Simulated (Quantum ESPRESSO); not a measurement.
# Angle-resolved view of the (100) face of hcp Be (16-atom slab), part 6 of 6

Aim: the bands that angle-resolved photoemission would see on the (100) face of hcp Be (16-atom slab), and the vacuum level.

Quantum ESPRESSO 7.5; DFT, PBEsol, plane waves, ultrasoft GBRV pseudopotentials, scalar-relativistic.

So far. Step 2 (The crystal that the slab is cut from): The run ends at a pressure of -4.15 GPa. Step 6 (Projected DOS and spectra): The DOS rests on a finite mesh, so a small value at the Fermi level is uncertain. At the Fermi level the DOS is 1.94 states/eV a cell, and on the broadened curves Be 2p holds 87 % of the total there.

## (7) Bands by layer (continued)

Peaks of A(k,E) at the labelled points: for each region the eleven nearest the zero at most, each over 6 % of that point's highest, and the highest may be left out; weight and spread sum the levels within three half widths or 0.3 eV, so near peaks share levels. Peaks of the spectral function, the first 40 of 91 rows:

```
point  weight on  E (eV)  A (1/eV)  weight near the peak  rms spread of levels (eV)
    X      total   -3.34     3.089                     2                      0.113
    X      total   -2.62     2.629                     1                          0
    X      total   -2.18     2.661                     2                      0.228
    X      total   -1.66      2.57                     1                          0
    X      total      -1     2.501                     1                          0
    X      total   -0.38     2.503                     1                          0
    X      total    0.26     2.565                     1                          0
    X      total    0.72     2.498                     1                          0
    X      total    2.54     7.375                     6                      0.167
    X        top   -3.34     1.075                 0.712                      0.112
    X        top   -2.62     0.297                 0.086                          0
    X        top   -2.16     0.427                  0.16                          0
    X        top   -1.66      0.43                 0.164                          0
    X        top      -1     0.498                   0.2                          0
    X        top   -0.38     0.578                 0.239                          0
    X        top    0.26     0.482                 0.183                          0
    X        top    0.72     0.542                 0.224                          0
    X        top     2.6     0.851                 0.744                      0.148
    X     middle   -3.52     0.437                 0.207                      0.099
    X     middle   -2.62      0.96                 0.381                          0
    X     middle   -2.18     1.144                  0.85                      0.227
    X     middle   -1.66     0.652                 0.238                          0
    X     middle      -1     0.514                 0.195                          0
    X     middle   -0.38     0.534                 0.203                          0
    X     middle    0.26     0.776                 0.314                          0
    X     middle    0.72     0.631                 0.243                          0
    X     middle    2.54     3.116                 1.995                      0.152
    Γ      total   -3.88     3.765                     4                      0.253
    Γ      total   -3.58     3.186                     2                      0.142
    Γ      total   -3.14     2.646                     2                      0.219
    Γ      total   -2.24     2.441                     1                          0
    Γ      total   -1.58     2.511                     1                          0
    Γ      total   -1.06     2.472                     1                          0
    Γ      total    0.08     3.064                     2                      0.117
    Γ      total    0.26     3.124                     2                      0.117
    Γ      total    1.18     6.309                     5                       0.18
    Γ      total     1.5     6.155                     6                      0.223
    Γ        top   -7.36     0.364                 0.167                          0
    Γ        top   -6.06     0.296                 0.131                          0
    Γ        top   -4.04     1.011                 0.564                      0.116
```

States with weight above 0.08 nearest the zero at X of the zone, within the window kept, -8.0 to 2.6 eV (levels that the program groups as degenerate share a row):

```
E (eV)  weight, total  weight, top  weight, middle
 -2.62           1.00         0.09            0.38
 -2.17           1.00         0.16            0.47
 -1.65           1.00         0.16            0.24
 -1.01           1.00         0.20            0.20
 -0.38           1.00         0.24            0.20
  0.26           1.00         0.18            0.31
  0.73           1.00         0.22            0.24
  2.50           1.00         0.05            0.52
  2.53           1.00         0.03            0.53
  2.58           1.00         0.21            0.34
```

States with weight above 0.08 nearest the zero at Γ of the zone, within the window kept, -8.0 to 2.6 eV (levels that the program groups as degenerate share a row):

```
E (eV)  weight, total  weight, top  weight, middle
 -1.59           1.00         0.14            0.34
 -1.06           1.00         0.21            0.20
  0.05           1.00         0.17            0.26
  0.29           1.00         0.22            0.30
  1.07           1.00         0.12            0.16
  1.15           1.00         0.06            0.71
  1.24           1.00         0.04            0.24
  1.48           1.00         0.30            0.16
  1.52           1.00         0.34            0.13
  1.70           1.00         0.24            0.12
```

States with weight above 0.08 nearest the zero at Y of the zone, within the window kept, -8.0 to 2.6 eV (levels that the program groups as degenerate share a row):

```
E (eV)  weight, total  weight, top  weight, middle
 -7.30           2.00         0.49            0.53
 -6.34           2.00         0.42            0.46
 -5.26           2.00         0.33            0.50
 -4.16           2.00         0.21            0.78
 -2.45           2.00         0.79            0.12
 -0.41           2.00         0.88            0.06
  2.52           2.00         0.18            0.82
```

States with weight above 0.08 nearest the zero at S of the zone, within the window kept, -8.0 to 2.6 eV (levels that the program groups as degenerate share a row):

```
E (eV)  weight, total  weight, top  weight, middle
 -3.79           2.00         0.24            0.29
 -3.75           2.00         0.23            0.60
 -3.67           2.00         0.11            1.12
 -3.62           2.00         0.21            0.98
 -2.87           2.00         0.99            0.01
 -2.54           2.00         0.98            0.01
  1.78           2.00         0.11            1.11
  1.80           2.00         0.08            1.03
  2.45           2.00         0.30            0.28
  2.49           2.00         0.29            0.53
```

## (8) Summary of results

| Quantity | Value |
| --- | --- |
| work function | 4.57 eV |
| states held at the top | -0.41 eV at Y (44 % on each face); -2.54 eV at S (49 % on each face); -2.87 eV at S (49 % on each face) |

What this shows: The Fermi level of the (100) face of hcp Be (16-atom slab) lies 4.57 eV below the vacuum. 3 levels of weight over 0.3 between −3.0 and 2.7 eV at the labelled points keep to the outer layers (over 36 % in the top region, under 6 % in the middle), as surface states do; of these the nearest to the zero is at -0.41 eV (Y). At 21.2 eV the valence spectrum has its highest listed peaks within 10.8 eV at 0.4 eV (Be 2p), 2.3 eV (Be 2p) and 3.2 eV (Be 2p). At 1486.7 eV the valence spectrum has its highest listed peaks within 12.6 eV at 0.2 eV (Be 2s), 3.4 eV (Be 2s), 5.8 eV (Be 2s) and 6.9 eV (Be 2s). The shell named is the one with most of the intensity, cross sections included, not always the one with most states there.

Measured cost of this study's runs, whether or not they are used above (PBEsol, Be, cutoff 544.2 eV), on shared hosts:

| program | run | atoms | k-mesh | hardware | wall time |
| --- | --- | --- | --- | --- | --- |
| Quantum ESPRESSO's pw.x | SCF | 2 | 12×12×6 | 4 MPI ranks of Arm Neoverse V1 | 1.7 s |
| Quantum ESPRESSO's pw.x | relaxation of atoms | 16 | 14×8×1 | 4 MPI ranks of Arm Neoverse V1 | 19 min |
| Quantum ESPRESSO's pw.x | SCF | 16 | 16×10×1 | 4 MPI ranks of Arm Neoverse V1 | 2.5 min |
| Quantum ESPRESSO's pp.x and average.x | post-processing | 16 | 16×10×1 | 1 thread of Arm Neoverse V1 | 1.4 s |
| Quantum ESPRESSO's projwfc.x | projections | 16 | 16×10×1 | 4 MPI ranks of Arm Neoverse V1 | 4.1 s |
| Quantum ESPRESSO's pw.x | bands at fixed density | 16 | – | 4 MPI ranks of Arm Neoverse V1 | 52 s |

Each time is that of one step. Some steps read the files of earlier runs, which need not all be listed here.

[Logs are printed without paths, hosts, clocks, repeated set-up lines and the standing remarks that a program may print on its own settings, such as how far it seeks lower states.]

[Hosts, paths, dates, database ids (printed as entryN), source tags and the programs' standing remarks are cut or masked in the printed files.]

[Maps of the electrostatic potential energy from the unnamed code leave out the sawtooth potential of an applied field or a dipole correction, so their vacuum need not be flat; work functions include it.]
